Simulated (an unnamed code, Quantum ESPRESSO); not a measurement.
# BN (F-43m): converging a phonon run, part 2 of 4

Aim: how the phonons of BN (F-43m) move with one setting.

Quantum ESPRESSO 7.5; DFT PBE, scalar-relativistic, plane waves, PseudoDojo norm-conserving pseudopotentials.

So far. Step 3 (Relaxation): Little changed from the start: no atom moved by 0.005 Å and no cell edge by 0.1 %. Step 4 (Ground state): The cell stands at 0.021 GPa, close enough for phonons. The relaxed cell has a = 3.623 Å (conventional setting).

## Step 5: Zone-centre response

At q = 0 one unit cell holds all displacements; symmetry groups them into irreducible representations that are solved one by one. The response to a field gives ε∞ and the Born charges, which polar modes need.

The input, ph.in:

```
phonons
&INPUTPH
  prefix = 'x'
  outdir = './tmp'
  fildyn = 'g.dyn'
  tr2_ph = 1.0d-18
  epsil  = .true.
/
0.000000000000 0.000000000000 0.000000000000
```

Launch:

```
> OMP_NUM_THREADS=1 mpirun -n 2 ph.x -nk 2 -in ph.in > ph.out
```

Log:

```text
[banners, grids, parts of the stress and lines that vanish by symmetry left out]
[banner, memory and clock lines left out]
Program PHONON v.7.5

     ./tmp/x.save/

     IMPORTANT: XC functional enforced from input :
     Exchange-correlation= PBE
                           (   1   4   3   4   0   0   0)
     Any further DFT definition will be discarded
     Please, verify this is what you really want

     G-vector sticks info

     Reading collected, re-writing distributed wavefunctions in ./tmp/

     Number and degeneracy of irreps per q-point
       N         xq(1)         xq(2)         xq(3)   N irreps
       1   0.000000000   0.000000000   0.000000000       2
        3   3

     Calculation of q =    0.0000000   0.0000000   0.0000000

     phonons

     bravais-lattice index     =            2
     lattice parameter (alat)  =       6.8471  a.u.
     unit-cell volume          =      80.2527 (a.u.)^3
     number of atoms/cell      =            2
     number of atomic types    =            2
     kinetic-energy cut-off    =      84.0000  Ry
     charge density cut-off    =     336.0000  Ry
     convergence threshold     =      1.0E-18
     beta                      =       0.7000
     number of iterations used =            4
     Exchange-correlation= PBE
                           (   1   4   3   4   0   0   0)

     celldm(1)=    6.84710  celldm(2)=    0.00000  celldm(3)=    0.00000
     celldm(4)=    0.00000  celldm(5)=    0.00000  celldm(6)=    0.00000

     crystal axes: (cart. coord. in units of alat)
               a(1) = ( -0.5000  0.0000  0.5000 )
               a(2) = (  0.0000  0.5000  0.5000 )
               a(3) = ( -0.5000  0.5000  0.0000 )

     reciprocal axes: (cart. coord. in units 2 pi/alat)
               b(1) = ( -1.0000 -1.0000  1.0000 )
               b(2) = (  1.0000  1.0000  1.0000 )
               b(3) = ( -1.0000  1.0000 -1.0000 )

     Atoms inside the unit cell:

     Cartesian axes

     site n.  atom      mass           positions (alat units)
        1  B      10.8100   tau(    1) = (    0.00000    0.00000    0.00000  )
        2  N      14.0070   tau(    2) = (   -0.75000    0.75000    0.75000  )

     Computing dynamical matrix for
                    q = (   0.0000000   0.0000000   0.0000000 )

     25 Sym.Ops. (with q -> -q+G )

     G cutoff =  399.0182  (   8363 G-vectors)     FFT grid: ( 30, 30, 30)
     number of k points=    72
                       cart. coord. in units 2pi/alat
        k(    1) = (   0.0000000   0.0000000   0.0000000), wk =   0.0011574
        k(    2) = (  -0.0833333   0.0833333  -0.0833333), wk =   0.0092593
        k(    3) = (  -0.1666667   0.1666667  -0.1666667), wk =   0.0092593
        [... further k-points left out ...]

     PseudoPot. # 1 for B  read from file:
     ./pseudo/B.upf
     Pseudo is Norm-conserving + core correction, Zval =  3.0
     Using radial grid of 1534 points,  4 beta functions with:
                l(1) =   0
                l(2) =   0
                l(3) =   1
                l(4) =   1

     PseudoPot. # 2 for N  read from file:
     ./pseudo/N.upf
     Pseudo is Norm-conserving + core correction, Zval =  5.0
     Using radial grid of 1058 points,  4 beta functions with:
                l(1) =   0
                l(2) =   0
                l(3) =   1
                l(4) =   1

     Mode symmetry, T_d (-43m)  point group:

     Electric field:
     Dielectric constant
     Born effective charges as d Force / d E

     Atomic displacements:
     There are    2 irreducible representations

     Representation     1      3 modes -  To be done

     Representation     2      3 modes -  To be done

     Alpha used in Ewald sum =   2.8000

     Electric Fields Calculation

      iter #   1   av.it.:   6.1
      thresh= 1.000E-02 alpha_mix =  0.700 |ddv_scf|^2 =  1.595E-08

      iter #   2   av.it.:  10.9
      thresh= 1.263E-05 alpha_mix =  0.700 |ddv_scf|^2 =  4.262E-10

      iter #   3   av.it.:  10.6
      thresh= 2.064E-06 alpha_mix =  0.700 |ddv_scf|^2 =  3.827E-11

      iter #   4   av.it.:  10.7
      thresh= 6.187E-07 alpha_mix =  0.700 |ddv_scf|^2 =  1.873E-13

      iter #   5   av.it.:  11.1
      thresh= 4.328E-08 alpha_mix =  0.700 |ddv_scf|^2 =  2.981E-16

      iter #   6   av.it.:  10.7
      thresh= 1.727E-09 alpha_mix =  0.700 |ddv_scf|^2 =  8.345E-18

      iter #   7   av.it.:  10.5
      thresh= 2.889E-10 alpha_mix =  0.700 |ddv_scf|^2 =  2.155E-19

     End of electric fields calculation

          Dielectric constant in cartesian axis

          (       4.550601712      -0.000000000       0.000000000 )
          (      -0.000000000       4.550601712      -0.000000000 )
          (       0.000000000      -0.000000000       4.550601712 )

          Effective charges (d Force / dE) in cartesian axis without acoustic sum rule applied (asr)

           atom    1  B     Mean Z*:        1.91006
      Ex  (        1.91006        0.00000        0.00000 )
      Ey  (        0.00000        1.91006        0.00000 )
      Ez  (        0.00000        0.00000        1.91006 )
           atom    2  N     Mean Z*:       -1.91008
      Ex  (       -1.91008        0.00000        0.00000 )
      Ey  (        0.00000       -1.91008       -0.00000 )
      Ez  (        0.00000       -0.00000       -1.91008 )

          Effective charges Sum: Mean:       -0.00002
             -0.00002        0.00000        0.00000
              0.00000       -0.00002       -0.00000
              0.00000       -0.00000       -0.00002

          Effective charges (d Force / dE) in cartesian axis with asr applied:
           atom    1  B     Mean Z*:        1.91007
      E*x (        1.91007       -0.00000        0.00000 )
      E*y (        0.00000        1.91007        0.00000 )
      E*z (        0.00000        0.00000        1.91007 )
           atom    2  N     Mean Z*:       -1.91007
      E*x (       -1.91007        0.00000        0.00000 )
      E*y (       -0.00000       -1.91007       -0.00000 )
      E*z (       -0.00000       -0.00000       -1.91007 )

     Representation #   1 modes #   1   2   3

     Self-consistent Calculation

      iter #   1   av.it.:   7.6
      thresh= 1.000E-02 alpha_mix =  0.700 |ddv_scf|^2 =  8.140E-07

      iter #   2   av.it.:  11.1
      thresh= 9.022E-05 alpha_mix =  0.700 |ddv_scf|^2 =  3.029E-09

      iter #   3   av.it.:  11.1
      thresh= 5.504E-06 alpha_mix =  0.700 |ddv_scf|^2 =  2.354E-10

      iter #   4   av.it.:  11.2
      thresh= 1.534E-06 alpha_mix =  0.700 |ddv_scf|^2 =  1.054E-12

      iter #   5   av.it.:  10.9
      thresh= 1.027E-07 alpha_mix =  0.700 |ddv_scf|^2 =  1.624E-14

      iter #   6   av.it.:  10.9
      thresh= 1.274E-08 alpha_mix =  0.700 |ddv_scf|^2 =  4.951E-17

      iter #   7   av.it.:  10.2
      thresh= 7.037E-10 alpha_mix =  0.700 |ddv_scf|^2 =  4.085E-18

      iter #   8   av.it.:  10.6
      thresh= 2.021E-10 alpha_mix =  0.700 |ddv_scf|^2 =  1.403E-20

     End of self-consistent calculation

     Convergence has been achieved

     Representation #   2 modes #   4   5   6

     Self-consistent Calculation

      iter #   1   av.it.:   6.3
      thresh= 1.000E-02 alpha_mix =  0.700 |ddv_scf|^2 =  2.255E-08

      iter #   2   av.it.:  11.0
      thresh= 1.502E-05 alpha_mix =  0.700 |ddv_scf|^2 =  6.912E-10

      iter #   3   av.it.:  10.9
      thresh= 2.629E-06 alpha_mix =  0.700 |ddv_scf|^2 =  1.710E-11

      iter #   4   av.it.:  10.8
      thresh= 4.135E-07 alpha_mix =  0.700 |ddv_scf|^2 =  2.800E-13

      iter #   5   av.it.:  10.9
      thresh= 5.292E-08 alpha_mix =  0.700 |ddv_scf|^2 =  1.677E-15

      iter #   6   av.it.:  11.2
      thresh= 4.095E-09 alpha_mix =  0.700 |ddv_scf|^2 =  4.792E-18

      iter #   7   av.it.:  10.6
      thresh= 2.189E-10 alpha_mix =  0.700 |ddv_scf|^2 =  3.831E-19

     End of self-consistent calculation

     Convergence has been achieved

     Number of q in the star =    1
     List of q in the star:
          1   0.000000000   0.000000000   0.000000000

          Dielectric constant in cartesian axis

          (       4.550601712      -0.000000000       0.000000000 )
          (      -0.000000000       4.550601712      -0.000000000 )
          (       0.000000000      -0.000000000       4.550601712 )

          Effective charges (d Force / dE) in cartesian axis without acoustic sum rule applied (asr)

           atom    1  B     Mean Z*:        1.91006
      Ex  (        1.91006        0.00000        0.00000 )
      Ey  (        0.00000        1.91006        0.00000 )
      Ez  (        0.00000        0.00000        1.91006 )
           atom    2  N     Mean Z*:       -1.91008
      Ex  (       -1.91008        0.00000        0.00000 )
      Ey  (        0.00000       -1.91008       -0.00000 )
      Ez  (        0.00000       -0.00000       -1.91008 )

          Effective charges Sum: Mean:       -0.00002
             -0.00002        0.00000        0.00000
              0.00000       -0.00002       -0.00000
              0.00000       -0.00000       -0.00002

          Effective charges (d Force / dE) in cartesian axis with asr applied:
           atom    1  B     Mean Z*:        1.91007
      E*x (        1.91007       -0.00000        0.00000 )
      E*y (        0.00000        1.91007        0.00000 )
      E*z (        0.00000        0.00000        1.91007 )
           atom    2  N     Mean Z*:       -1.91007
      E*x (       -1.91007        0.00000        0.00000 )
      E*y (       -0.00000       -1.91007       -0.00000 )
      E*z (       -0.00000       -0.00000       -1.91007 )

     Diagonalizing the dynamical matrix

     q = (    0.000000000   0.000000000   0.000000000 )

 **************************************************************************
     freq (    1) =       0.042293 [THz] =       1.410742 [cm-1]
     freq (    2) =       0.042293 [THz] =       1.410742 [cm-1]
     freq (    3) =       0.042293 [THz] =       1.410742 [cm-1]
     freq (    4) =      30.857528 [THz] =    1029.296347 [cm-1]
     freq (    5) =      30.857528 [THz] =    1029.296347 [cm-1]
     freq (    6) =      30.857528 [THz] =    1029.296347 [cm-1]
 **************************************************************************

     Mode symmetry, T_d (-43m)  point group:

     freq (   1-   3) =          1.4  [cm-1]   --> T_2  G_15 P_4   I+R
     freq (   4-   6) =       1029.3  [cm-1]   --> T_2  G_15 P_4   I+R
```

Numbers from this step:

```yaml
miss_of_the_charge_sum_rule: 2.00e-5 e
largest_acoustic_frequency_at_the_zone_centre_before_the_sum_rule: 1.41 cm⁻¹
highest_optical_zone_centre_mode_no_lo_to_term: 1029 cm⁻¹
lowest_optical_zone_centre_mode: 1029 cm⁻¹
mean_high_frequency_dielectric_constant: 4.551
largest_born_charge_in_size_third_of_the_trace: 1.910 e
```

Born charge (rows field, columns displacement), before the sum rule (e), principal values of the symmetric part by kind of site:

```csv
atom,atoms with these values,low,middle,high,mean
B1,1,1.91,1.91,1.91,1.91
N2,1,-1.91,-1.91,-1.91,-1.91
```

In full for N2:

```
-1.91  0.00  0.00
 0.00 -1.91  0.00
 0.00  0.00 -1.91
```

High-frequency dielectric tensor:

```
4.55 0.00 0.00
0.00 4.55 0.00
0.00 0.00 4.55
```

The acoustic modes at Γ come out as far as 1.4 cm⁻¹ from zero, where they should vanish, a small numerical error; the Born charges miss their sum rule by 2.0e-5 e, which is good.

## Step 6: Modes with the sum rule

A rigid shift of the crystal must cost nothing, but grids and finite bases break this; the acoustic sum rule is imposed before the matrix is diagonalised again. With Born charges the intensities follow, and the static dielectric tensor.

The input, dynmat.in:

```
&INPUT
  fildyn = 'g.dyn'
  asr    = 'simple'
  fileig = 'dynmat.eig'
  lperm  = .true.
/
```

Launch:

```
> dynmat.x -in dynmat.in > dynmat.out
```

Log:

```text
[banner, memory and clock lines left out]
Program DYNMAT v.7.5

     Reading Dynamical Matrix from file g.dyn
     ...Force constants read
     ...epsilon and Z* read
     A direction for q was not specified:TO-LO splitting will be absent

     Polarizability (A^3 units)
     multiply by 0.457973 for Clausius-Mossotti correction
         3.360124   -0.000000    0.000000
        -0.000000    3.360124   -0.000000
         0.000000   -0.000000    3.360124

     IR activities are in (D/A)^2/amu units

# mode   [cm-1]    [THz]      IR
    1      0.00    0.0000    0.0000
    2      0.00    0.0000    0.0000
    3      0.00    0.0000    0.0000
    4   1029.30   30.8575   13.7957
    5   1029.30   30.8575   13.7957
    6   1029.30   30.8575   13.7957

Electronic dielectric permittivity tensor (relative, adimensional)
         4.550602   -0.000000    0.000000
        -0.000000    4.550602   -0.000000
         0.000000   -0.000000    4.550602

 ... with zone-center polar mode contributions
         6.885959    0.000000    0.000000
         0.000000    6.885959    0.000000
         0.000000    0.000000    6.885959
```

This step gave:

```
mean static dielectric constant : 6.886
```

Unit eigenvectors of the mass-weighted matrix after the sum rule; no LO-TO term. The modes at Γ (shares of kinetic energy by element, %):

```csv
mode,frequency (cm⁻¹),symmetry,B %,N %
1,0.0,acoustic,44,56
2,0.0,acoustic,44,56
3,0.0,acoustic,44,56
4,1029.3,T2,56,44
5,1029.3,T2,56,44
6,1029.3,T2,56,44
```

Displacements in mode 6 (1029.3 cm⁻¹), the largest set to 1:
```
B1   1.00  0.00  0.00
N2  -0.77  0.00  0.00
```

Degenerate modes summed, no LO-TO term. Infrared lines, with heights relative to the strongest:

```csv
position (cm⁻¹),lines merged,label,"IR intensity, relative"
1029,3,T2,100
```

Static dielectric tensor (ions relaxed, fixed cell):

```
6.89 0.00 0.00
0.00 6.89 0.00
0.00 0.00 6.89
```

The rule moves no optical mode by more than 0.1 cm⁻¹.

## Step 7: The LO-TO splitting (1 0 0)

A longitudinal polar mode sets up a macroscopic field that stiffens it; the term hangs on the direction from which q goes to zero.

The input, dynmat.in:

```
&INPUT
  fildyn = 'g.dyn'
  asr    = 'simple'
  fileig = 'dynmat.eig'
  q(1)   = 1.0
  q(2)   = 0.0
  q(3)   = 0.0
/
```

Launch:

```
> dynmat.x -in dynmat.in > dynmat.out
```

Log:

```text
[banner, memory and clock lines left out]
Program DYNMAT v.7.5

     Reading Dynamical Matrix from file g.dyn
     ...Force constants read
     ...epsilon and Z* read

     Polarizability (A^3 units)
     multiply by 0.457973 for Clausius-Mossotti correction
         3.360124   -0.000000    0.000000
        -0.000000    3.360124   -0.000000
         0.000000   -0.000000    3.360124

     IR activities are in (D/A)^2/amu units

# mode   [cm-1]    [THz]      IR
    1     -0.00   -0.0000    0.0000
    2      0.00    0.0000    0.0000
    3      0.00    0.0000    0.0000
    4   1029.30   30.8575   13.7957
    5   1029.30   30.8575   13.7957
    6   1266.16   37.9585   13.7957
```

This step gave:

| Quantity | Value |
| --- | --- |
| highest mode moved by the LO-TO term | 1266 cm⁻¹ |

Zone-centre frequencies as printed; negative means imaginary. Modes:

```csv
mode,frequency (cm⁻¹)
1,0
2,0
3,0
4,1029
5,1029
6,1266
```

The field moves one mode, from 1029 to 1266 cm⁻¹; the others stay.

## Step 8: Zone-centre response, alpha_mix 0.1

Mixing decides how fast the response converges, and should not change where it ends.

It starts from a fresh copy of the ground state of step 4.

The input, ph.in:

```
phonons
&INPUTPH
  prefix       = 'x'
  outdir       = './tmp'
  fildyn       = 's.dyn'
  tr2_ph       = 1.0d-18
  epsil        = .true.
  alpha_mix(1) = 0.1
  niter_ph     = 60
/
0.000000000000 0.000000000000 0.000000000000
```

Launch:

```
> OMP_NUM_THREADS=1 mpirun -n 2 ph.x -nk 2 -in ph.in > ph.out
```

Log:

```text
[banners, grids, parts of the stress and lines that vanish by symmetry left out]
[banner, memory and clock lines left out]
Program PHONON v.7.5

[...]
Exchange-correlation= PBE
                           (   1   4   3   4   0   0   0)
[...]
kinetic-energy cut-off    =      84.0000  Ry
     charge density cut-off    =     336.0000  Ry
     convergence threshold     =      1.0E-18
[...]
Exchange-correlation= PBE
                           (   1   4   3   4   0   0   0)
[...]
q = (   0.0000000   0.0000000   0.0000000 )
     25 Sym.Ops. (with q -> -q+G )
     G cutoff =  399.0182  (   8363 G-vectors)     FFT grid: ( 30, 30, 30)
     number of k points=    72
[...]
Mode symmetry, T_d (-43m)  point group:
[...]
Dielectric constant
[...]
End of electric fields calculation
          Dielectric constant in cartesian axis
          (       4.550602232      -0.000000000      -0.000000000 )
[...]
Ey  (        0.00000        1.91006        0.00000 )
      Ez  (        0.00000        0.00000        1.91006 )
           atom    2  N     Mean Z*:       -1.91008
      Ex  (       -1.91008       -0.00000        0.00000 )
      Ey  (        0.00000       -1.91008       -0.00000 )
      Ez  (        0.00000       -0.00000       -1.91008 )
          Effective charges Sum: Mean:       -0.00002
[...]
Effective charges (d Force / dE) in cartesian axis with asr applied:
           atom    1  B     Mean Z*:        1.91007
[...]
atom    2  N     Mean Z*:       -1.91007
[...]
q = (    0.000000000   0.000000000   0.000000000 )
[...]
freq (    1) =       0.042566 [THz] =       1.419864 [cm-1]
     freq (    2) =       0.042566 [THz] =       1.419864 [cm-1]
     freq (    3) =       0.042566 [THz] =       1.419864 [cm-1]
     freq (    4) =      30.857534 [THz] =    1029.296549 [cm-1]
     freq (    5) =      30.857534 [THz] =    1029.296549 [cm-1]
     freq (    6) =      30.857534 [THz] =    1029.296549 [cm-1]
[...]
Mode symmetry, T_d (-43m)  point group:
     freq (   1-   3) =          1.4  [cm-1]   --> T_2  G_15 P_4   I+R
     freq (   4-   6) =       1029.3  [cm-1]   --> T_2  G_15 P_4   I+R
```

The highest optical mode without the LO-TO term lies at 1029.3 cm⁻¹; 36 response iterations.

## Step 9: Zone-centre response, alpha_mix 0.3

It starts from a fresh copy of the ground state of step 4.

ph.in: that of step 8 with these lines changed.

```diff
@@ -7,3 +7,3 @@
   epsil        = .true.
-  alpha_mix(1) = 0.1
+  alpha_mix(1) = 0.3
   niter_ph     = 60
```

Log:

```text
[banners, grids, parts of the stress and lines that vanish by symmetry left out]
[banner, memory and clock lines left out]
Program PHONON v.7.5

[...]
Exchange-correlation= PBE
                           (   1   4   3   4   0   0   0)
[...]
kinetic-energy cut-off    =      84.0000  Ry
     charge density cut-off    =     336.0000  Ry
     convergence threshold     =      1.0E-18
[...]
Exchange-correlation= PBE
                           (   1   4   3   4   0   0   0)
[...]
q = (   0.0000000   0.0000000   0.0000000 )
     25 Sym.Ops. (with q -> -q+G )
     G cutoff =  399.0182  (   8363 G-vectors)     FFT grid: ( 30, 30, 30)
     number of k points=    72
[...]
Mode symmetry, T_d (-43m)  point group:
[...]
Dielectric constant
[...]
End of electric fields calculation
          Dielectric constant in cartesian axis
          (       4.550601949       0.000000000      -0.000000000 )
[...]
Ey  (        0.00000        1.91006       -0.00000 )
      Ez  (        0.00000       -0.00000        1.91006 )
           atom    2  N     Mean Z*:       -1.91008
      Ex  (       -1.91008       -0.00000       -0.00000 )
      Ey  (        0.00000       -1.91008        0.00000 )
      Ez  (       -0.00000        0.00000       -1.91008 )
          Effective charges Sum: Mean:       -0.00002
[...]
Effective charges (d Force / dE) in cartesian axis with asr applied:
           atom    1  B     Mean Z*:        1.91007
[...]
atom    2  N     Mean Z*:       -1.91007
[...]
q = (    0.000000000   0.000000000   0.000000000 )
[...]
freq (    1) =       0.038090 [THz] =       1.270547 [cm-1]
     freq (    2) =       0.038090 [THz] =       1.270547 [cm-1]
     freq (    3) =       0.038090 [THz] =       1.270547 [cm-1]
     freq (    4) =      30.857522 [THz] =    1029.296147 [cm-1]
     freq (    5) =      30.857522 [THz] =    1029.296147 [cm-1]
     freq (    6) =      30.857522 [THz] =    1029.296147 [cm-1]
[...]
Mode symmetry, T_d (-43m)  point group:
     freq (   1-   3) =          1.3  [cm-1]   --> T_2  G_15 P_4   I+R
     freq (   4-   6) =       1029.3  [cm-1]   --> T_2  G_15 P_4   I+R
```

The highest optical mode without the LO-TO term lies at 1029.3 cm⁻¹, +0.0 from the run before; 27 response iterations.

(Continued in part 3 of 4.)

[Host names and launcher messages were left out of these logs when they were recorded.]

[Logs are printed without paths, hosts, clocks, repeated set-up lines and the standing remarks that a program may print on its own settings, such as how far it seeks lower states.]

[Hosts, paths, dates, database ids (printed as entryN), source tags and the programs' standing remarks are cut or masked in the printed files.]
